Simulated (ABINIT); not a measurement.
# A GW run on VBiO4 (Clinobisvanite) in ABINIT, with inputs changed

What do changed inputs do to GW on VBiO4 (Clinobisvanite)?

Main program and level: ABINIT 10.8.3; LDA and many-body steps on it, plane waves.

### 1. The structure

Symmetry: C2/c, No. 15, monoclinic system. Conventional cell: a = 7.247 Å, b = 11.697 Å, c = 5.090 Å, α = 90.00°, β = 134.22°, γ = 90.00°. V has 4 O at 1.69 to 1.77 Å nearest. Bi has 8 O at 2.35 to 2.63 Å nearest. Nearest to O lie 1 V at 1.77 Å and 2 Bi at 2.35 to 2.37 Å. Nearest to O lie 1 V at 1.69 Å and 2 Bi at 2.52 to 2.63 Å. Farther neighbours and most contacts between anions are not listed.

Coordinates:

```cif
data_structure
_symmetry_space_group_name_H-M 'P 1'
_symmetry_Int_Tables_number 1
_cell_length_a 6.8802
_cell_length_b 6.8802
_cell_length_c 5.0898
_cell_angle_alpha 111.552
_cell_angle_beta 111.552
_cell_angle_gamma 116.438
_cell_volume 154.60
loop_
_atom_site_label
_atom_site_type_symbol
_atom_site_fract_x
_atom_site_fract_y
_atom_site_fract_z
_atom_site_occupancy
V1 V 0.87000 0.13000 0.75000 1
V2 V 0.13000 0.87000 0.25000 1
Bi3 Bi 0.36650 0.63350 0.75000 1
Bi4 Bi 0.63350 0.36650 0.25000 1
O5 O 0.93830 0.35470 0.63880 1
O6 O 0.64530 0.06170 0.86120 1
O7 O 0.06170 0.64530 0.36120 1
O8 O 0.35470 0.93830 0.13880 1
O9 O 0.81130 0.70990 0.87960 1
O10 O 0.29010 0.18870 0.62040 1
O11 O 0.18870 0.29010 0.12040 1
O12 O 0.70990 0.81130 0.37960 1
```

The cell and positions come from the Crystallography Open Database and are kept as given unless a step says otherwise. Spin-orbit coupling is left out unless a step names it.

### 2. Screening, 2×2×2 mesh, 112 bands, screening to 87.1 eV

This step: ABINIT 10.8.3; RPA screening on LDA, plane waves, norm-conserving pseudopotentials.

The RPA dielectric matrix is built and inverted for each q.

The input, run.abi:

```
acell 3*1.0 Angstrom
rprim 
  3.623583094700 -5.848600000000 -0.000000000000
  3.623583094700 5.848600000000 0.000000000000
  -3.550011012700 0.000000000000 3.647394391800
ntypat 3
znucl 23 83 8
natom 12
typat 1 1 2 2 3 3 3 3 3 3 3 3
xred 
  0.870000000000 0.130000000000 0.750000000000
  0.130000000000 0.870000000000 0.250000000000
  0.366500000000 0.633500000000 0.750000000000
  0.633500000000 0.366500000000 0.250000000000
  0.938300000000 0.354700000000 0.638800000000
  0.645300000000 0.061700000000 0.861200000000
  0.061700000000 0.645300000000 0.361200000000
  0.354700000000 0.938300000000 0.138800000000
  0.811300000000 0.709900000000 0.879600000000
  0.290100000000 0.188700000000 0.620400000000
  0.188700000000 0.290100000000 0.120400000000
  0.709900000000 0.811300000000 0.379600000000
pp_dirpath "pseudos"
pseudos "V.upf, Bi.upf, O.upf"
ecut 42
ngkpt 2 2 2
nshiftk 1
shiftk 0 0 0
kptopt 1
chksymbreak 0
istwfk *1
occopt 1
irdwfk 1
optdriver 3
nband 112
ecuteps 3.2
inclvkb 2
awtr 1
symchi 1
indata_prefix "in"
outdata_prefix "out"
tmpdata_prefix "tmp"
```

On the command line:

```sh
> OMP_NUM_THREADS=1 mpirun -n 8 abinit run.abi > log
```

Log:

```text
.Version 10.8.3 of ABINIT. v10.8.2 released Aug 2026.

 Symmetries : space group C2/c (# 15); Bravais mC (1-face-center monocl.)
[... echo of the input left out ...]
== DATASET  1 ==================================================================
-   mpi_nproc: 8, omp_nthreads: 1 (-1 if OMP is not activated)

--- !DatasetInfo
iteration_state: {dtset: 1, }
dimensions: {natom: 12, nkpt: 6, mband: 112, nsppol: 1, nspinor: 1, nspden: 1, mpw: 13580, }
cutoff_energies: {ecut:  42.0, pawecutdg:  -1.0, }
electrons: {nelect:   1.20000000E+02, charge:   0.00000000E+00, occopt:   1.00000000E+00, tsmear:   1.00000000E-02, }

 SCREENING: Calculation of the susceptibility and dielectric matrices

 Based on a program developped by R.W. Godby, V. Olevano, G. Onida, and L. Reining.
 Incorporated in ABINIT by V. Olevano, G.-M. Rignanese, and M. Torrent.
.Using double precision arithmetic ; gwpc =  8

[... cell and pseudopotentials left out ...]
--------------------------------------------------------------------------------

 ==== K-mesh for the wavefunctions ====
 Number of points in the irreducible wedge :     6
[... list of points left out ...]
 Together with  4 symmetry operations and time-reversal symmetry
 yields     8 points in the full Brillouin Zone.

 ==== Q-mesh for the screening function ====
 Number of points in the irreducible wedge :     6
[... list of points left out ...]
 Together with  4 symmetry operations and time-reversal symmetry
 yields     8 points in the full Brillouin Zone.

 setmesh: FFT mesh size selected  =    40x   40x   30
          total number of points  =        48000

 vcoul_init : cutoff-mode = AUXILIARY_FUNCTION
 q-points for optical limit:   1
     1)      0.000010    0.000020    0.000030

- screening: taking advantage of time-reversal symmetry
- Maximum band index for partially occupied states nbvw = 60
- Remaining bands to be divided among processors   nbcw = 52
- Number of bands treated by each node ~6

 Number of electrons calculated from density =  120.0000; Expected =  120.0000
 average of density, n =  0.115022
 r_s =    1.2756
 omega_plasma =   32.7150 [eV]

 calculating chi0 at frequencies [eV] :
  1    0.000000E+00    0.000000E+00
  2    0.000000E+00    3.271497E+01

--------------------------------------------------------------------------------
  q-point number  1        q = ( 0.000000, 0.000000, 0.000000) [r.l.u.]
--------------------------------------------------------------------------------
[... chi0 elements left out ...]
 For q-point:  0.000010 0.000020 0.000030
  dielectric constant =   7.6613
  dielectric constant without local fields =   8.7670

  Average fulfillment of the sum rule on Im[epsilon] for q-point    1 :     25.25  [%]
[... wings left out ...]
  q-point number  2        q = ( 0.500000, 0.000000, 0.000000) [r.l.u.]
--------------------------------------------------------------------------------
[... chi0 elements left out ...]
  Average fulfillment of the sum rule on Im[epsilon] for q-point    2 :     30.87  [%]

 [... 4 further q-points ...]
```

The job ended after 66 s (8 MPI ranks of Arm Neoverse V1, shared host; peak memory 4.9 GiB; 8.8 min of CPU time).

This step gave:

```
ε∞ with local fields, on this mesh, along the program's q direction : 7.661
the same without local fields                                       : 8.767
plasma frequency                                                    : 32.72 eV
plane waves in the screening matrix                                 : 293
```

Local fields lower ε∞ by 13 %. On a Γ-centred mesh this coarse the value itself is usually too large, while a short band sum pulls it down.

### 3. Base

The self-energy is evaluated for the states that the input lists, and the levels follow from it, in one-shot runs by the linearised quasiparticle equation.

This step: G0W0 on LDA, plane waves, norm-conserving pseudopotentials.

run.abi, as its differences from that of step 2:

```diff
@@ -33,8 +33,19 @@
 irdwfk 1
-optdriver 3
+optdriver 4
 nband 112
+gwcalctyp 0
+ecutsigx 42
+symsigma 1
+nkptgw 3
+kptgw 
+  0.5000000000 0.0000000000 0.0000000000
+  0.5000000000 0.0000000000 0.5000000000
+  0.0000000000 0.0000000000 0.0000000000
+bdgw 
+  59 62
+  59 62
+  59 62
 ecuteps 3.2
-inclvkb 2
-awtr 1
-symchi 1
+irdscr 1
+ppmodel 1
 indata_prefix "in"
```

Log:

```text
.Version 10.8.3 of ABINIT. v10.8.2 released Aug 2026.

 Symmetries : space group C2/c (# 15); Bravais mC (1-face-center monocl.)
[... echo of the input left out ...]
== DATASET  1 ==================================================================
-   mpi_nproc: 8, omp_nthreads: 1 (-1 if OMP is not activated)

--- !DatasetInfo
iteration_state: {dtset: 1, }
dimensions: {natom: 12, nkpt: 6, mband: 112, nsppol: 1, nspinor: 1, nspden: 1, mpw: 13580, }
cutoff_energies: {ecut:  42.0, pawecutdg:  -1.0, }
electrons: {nelect:   1.20000000E+02, charge:   0.00000000E+00, occopt:   1.00000000E+00, tsmear:   1.00000000E-02, }

 SIGMA: Calculation of the GW corrections

 Based on a program developped by R.W. Godby, V. Olevano, G. Onida, and L. Reining.
 Incorporated in ABINIT by V. Olevano, G.-M. Rignanese, and M. Torrent.
.Using double precision arithmetic ; gwpc =  8

[... cell and pseudopotentials left out ...]
--------------------------------------------------------------------------------

 ==== K-mesh for the wavefunctions ====
 Number of points in the irreducible wedge :     6
[... list of points left out ...]
 Together with  4 symmetry operations and time-reversal symmetry
 yields     8 points in the full Brillouin Zone.

 ==== Q-mesh for screening function ====
 Number of points in the irreducible wedge :     6
[... list of points left out ...]
 Together with  4 symmetry operations and time-reversal symmetry
 yields     8 points in the full Brillouin Zone.

 vcoul_init : cutoff-mode = AUXILIARY_FUNCTION
 q-points for optical limit:   1
     1)      0.000010    0.000020    0.000030
 setmesh: FFT mesh size selected  =    60x   60x   48
          total number of points  =       172800

 Number of electrons calculated from density =  120.0000; Expected =  120.0000
 average of density, n =  0.115022
 r_s =    1.2756
 omega_plasma =   32.7150 [eV]

 === KS Band Gaps ===
  >>>> For spin  1
   Minimum direct gap =   2.3811 [eV], located at k-point      :   0.5000  0.0000  0.0000
   Fundamental gap    =   2.3359 [eV], Top of valence bands at :   0.5000  0.0000  0.0000
                                       Bottom of conduction at :   0.5000  0.0000  0.5000
 SIGMA fundamental parameters:
 PLASMON POLE MODEL  1
 number of plane-waves for SigmaX                13521
 number of plane-waves for SigmaC and W            293
 number of plane-waves for wavefunctions         13521
 number of bands                                   112
 number of independent spin polarizations            1
 number of spinorial components                      1
 number of k-points in IBZ                           6
 number of q-points in IBZ                           6
 number of symmetry operations                       4
 number of k-points in BZ                            8
 number of q-points in BZ                            8
 number of frequencies for dSigma/dE                 9
 frequency step for dSigma/dE [eV]                0.25
 number of omega for Sigma on real axis              0
 max omega for Sigma on real axis  [eV]           0.00
 zcut for avoiding poles [eV]                     0.10

 EPSILON^-1 parameters (SCR file):
 dimension of the eps^-1 matrix on file            293
 dimension of the eps^-1 matrix used               293
 number of plane-waves for wavefunctions         13521
 number of bands                                   112
 number of q-points in IBZ                           6
 number of frequencies                               2
 number of real frequencies                          1
 number of imag frequencies                          1

 matrix elements of self-energy operator (all in [eV])

 Perturbative Calculation

--- !SelfEnergy_ee
iteration_state: {dtset: 1, }
kpoint     : [   0.500,    0.000,    0.000, ]
spin       : 1
KS_gap     :    2.381
QP_gap     :    3.797
Delta_QP_KS:    1.416
data: !SigmaeeData |
     Band     E0 <VxcDFT>   SigX SigC(E0)      Z dSigC/dE  Sig(E)    E-E0       E
       59   4.997 -19.928 -23.460   4.501   0.765  -0.307 -19.186   0.742   5.739
       60   5.372 -19.694 -22.710   4.112   0.774  -0.291 -18.845   0.849   6.222
       61   7.753 -20.670 -13.778  -3.956   0.772  -0.296 -18.405   2.265  10.019
       62   8.176 -21.040 -14.121  -3.950   0.766  -0.305 -18.765   2.274  10.451

--- !SelfEnergy_ee
iteration_state: {dtset: 1, }
kpoint     : [   0.500,    0.000,    0.500, ]
spin       : 1
KS_gap     :    2.462
QP_gap     :    3.878
Delta_QP_KS:    1.416
data: !SigmaeeData |
     Band     E0 <VxcDFT>   SigX SigC(E0)      Z dSigC/dE  Sig(E)    E-E0       E
       59   4.988 -19.874 -23.741   4.788   0.762  -0.313 -19.173   0.702   5.690
       60   5.246 -19.530 -22.308   3.896   0.778  -0.286 -18.661   0.869   6.115
[...]
--- !SelfEnergy_ee
iteration_state: {dtset: 1, }
kpoint     : [   0.000,    0.000,    0.000, ]
spin       : 1
KS_gap     :    2.965
QP_gap     :    4.558
Delta_QP_KS:    1.593
data: !SigmaeeData |
     Band     E0 <VxcDFT>   SigX SigC(E0)      Z dSigC/dE  Sig(E)    E-E0       E
[...]
60   5.001 -20.090 -24.024   4.869   0.764  -0.310 -19.376   0.714   5.715
       61   7.966 -20.895 -14.084  -3.822   0.772  -0.296 -18.588   2.307  10.273
       62   8.407 -21.597 -14.660  -3.921   0.766  -0.306 -19.287   2.310  10.716

== END DATASET(S) ==============================================================
================================================================================

 -outvars: echo values of variables after computation  --------
           etotal      0.0000000000E+00
            nband         112
             nkpt           6
          spgroup          15
 [... the other variables as echoed above ...]

 Calculation completed.
```

Run time: 13 s. Hardware: 8 MPI ranks; peak memory 3.3 GiB.

Numbers from this step:

```yaml
g0w0_gap_on_the_points_computed: 3.771 eV
starting_gap_on_the_mesh: 2.336 eV
k_of_the_valence_top: 0.5, 0, 0
k_of_the_conduction_bottom: 0.5, 0, 0.5
z_at_the_valence_top: 0.774
z_at_the_conduction_bottom: 0.771
least_direct_g0w0_gap_on_the_computed_points: 3.797 eV
```

The gap on the mesh goes from 2.34 eV to 3.77 eV, a correction of +1.44 eV.

### 4. Exchange cutoff

run.abi, as its differences from that of step 3:

```diff
@@ -36,3 +36,3 @@
 gwcalctyp 0
-ecutsigx 42
+ecutsigx 84
 symsigma 1
```

Log:

```text
.Version 10.8.3 of ABINIT. v10.8.2 released Aug 2026.

 Symmetries : space group C2/c (# 15); Bravais mC (1-face-center monocl.)
[... echo of the input left out ...]
== DATASET  1 ==================================================================
-   mpi_nproc: 8, omp_nthreads: 1 (-1 if OMP is not activated)

--- !DatasetInfo
iteration_state: {dtset: 1, }
dimensions: {natom: 12, nkpt: 6, mband: 112, nsppol: 1, nspinor: 1, nspden: 1, mpw: 13580, }
cutoff_energies: {ecut:  42.0, pawecutdg:  -1.0, }
electrons: {nelect:   1.20000000E+02, charge:   0.00000000E+00, occopt:   1.00000000E+00, tsmear:   1.00000000E-02, }

 SIGMA: Calculation of the GW corrections

 Based on a program developped by R.W. Godby, V. Olevano, G. Onida, and L. Reining.
 Incorporated in ABINIT by V. Olevano, G.-M. Rignanese, and M. Torrent.
.Using double precision arithmetic ; gwpc =  8

[... cell and pseudopotentials left out ...]
--------------------------------------------------------------------------------

 ==== K-mesh for the wavefunctions ====
 Number of points in the irreducible wedge :     6
[... list of points left out ...]
 Together with  4 symmetry operations and time-reversal symmetry
 yields     8 points in the full Brillouin Zone.

 ==== Q-mesh for screening function ====
 Number of points in the irreducible wedge :     6
[... list of points left out ...]
 Together with  4 symmetry operations and time-reversal symmetry
 yields     8 points in the full Brillouin Zone.

 vcoul_init : cutoff-mode = AUXILIARY_FUNCTION
 q-points for optical limit:   1
     1)      0.000010    0.000020    0.000030
 setmesh: FFT mesh size selected  =    64x   64x   50
          total number of points  =       204800

 Number of electrons calculated from density =  120.0000; Expected =  120.0000
[...]
number of plane-waves for wavefunctions         13521
 number of bands                                   112
 number of q-points in IBZ                           6
 number of frequencies                               2
 number of real frequencies                          1
 number of imag frequencies                          1

 matrix elements of self-energy operator (all in [eV])

 Perturbative Calculation

--- !SelfEnergy_ee
iteration_state: {dtset: 1, }
kpoint     : [   0.500,    0.000,    0.000, ]
spin       : 1
KS_gap     :    2.381
QP_gap     :    3.795
Delta_QP_KS:    1.414
data: !SigmaeeData |
     Band     E0 <VxcDFT>   SigX SigC(E0)      Z dSigC/dE  Sig(E)    E-E0       E
       59   4.997 -19.928 -23.462   4.501   0.765  -0.307 -19.188   0.740   5.737
       60   5.372 -19.694 -22.712   4.112   0.774  -0.291 -18.846   0.848   6.220
       61   7.753 -20.670 -13.782  -3.956   0.772  -0.296 -18.408   2.262  10.015
[...]
--- !SelfEnergy_ee
iteration_state: {dtset: 1, }
kpoint     : [   0.500,    0.000,    0.500, ]
spin       : 1
KS_gap     :    2.462
QP_gap     :    3.877
Delta_QP_KS:    1.414
data: !SigmaeeData |
     Band     E0 <VxcDFT>   SigX SigC(E0)      Z dSigC/dE  Sig(E)    E-E0       E
[...]
--- !SelfEnergy_ee
iteration_state: {dtset: 1, }
kpoint     : [   0.000,    0.000,    0.000, ]
spin       : 1
KS_gap     :    2.965
QP_gap     :    4.556
Delta_QP_KS:    1.591
data: !SigmaeeData |
     Band     E0 <VxcDFT>   SigX SigC(E0)      Z dSigC/dE  Sig(E)    E-E0       E
[...]
61   7.966 -20.895 -14.089  -3.822   0.772  -0.296 -18.591   2.303  10.269
       62   8.407 -21.597 -14.665  -3.921   0.766  -0.306 -19.291   2.306  10.712

== END DATASET(S) ==============================================================
================================================================================

 -outvars: echo values of variables after computation  --------
           etotal      0.0000000000E+00
            nband         112
             nkpt           6
          spgroup          15
 [... the other variables as echoed above ...]

 Calculation completed.
```

Elapsed: 14 s, on 8 MPI ranks; peak memory 3.4 GiB; 1.9 min of CPU time.

This step gave:

```
G0W0 gap on the points computed              : 3.770 eV
starting gap on the mesh                     : 2.336 eV
k of the valence top                         : 0.5, 0, 0
k of the conduction bottom                   : 0.5, 0, 0.5
Z at the valence top                         : 0.774
Z at the conduction bottom                   : 0.771
least direct G0W0 gap on the computed points : 3.795 eV
```

[end of part 1 of 3]

[Paths, hosts, dates, memory and timing lines, banners, echoed tables and standing remarks are left out of the program output.]

[Logs are printed without paths, hosts, clocks, repeated set-up lines and the standing remarks that a program may print on its own settings, such as how far it seeks lower states.]

[Runs of the session that timed out or met a known fault of the program may be left out.]

[Hosts, paths, dates, database ids (printed as entryN), source tags and the programs' standing remarks are cut or masked in the printed files.]

[G0W0 gaps are taken among the corrected bands and points alone; a level outside them can change the order at an edge.]

[Where the unnamed code stands beside ABINIT at settings called matched, ABINIT's density can come from a denser mesh and the files from another edition; pairs whose starting gaps differed by over 0.03 eV were left out, so agreement reads better than it is.]
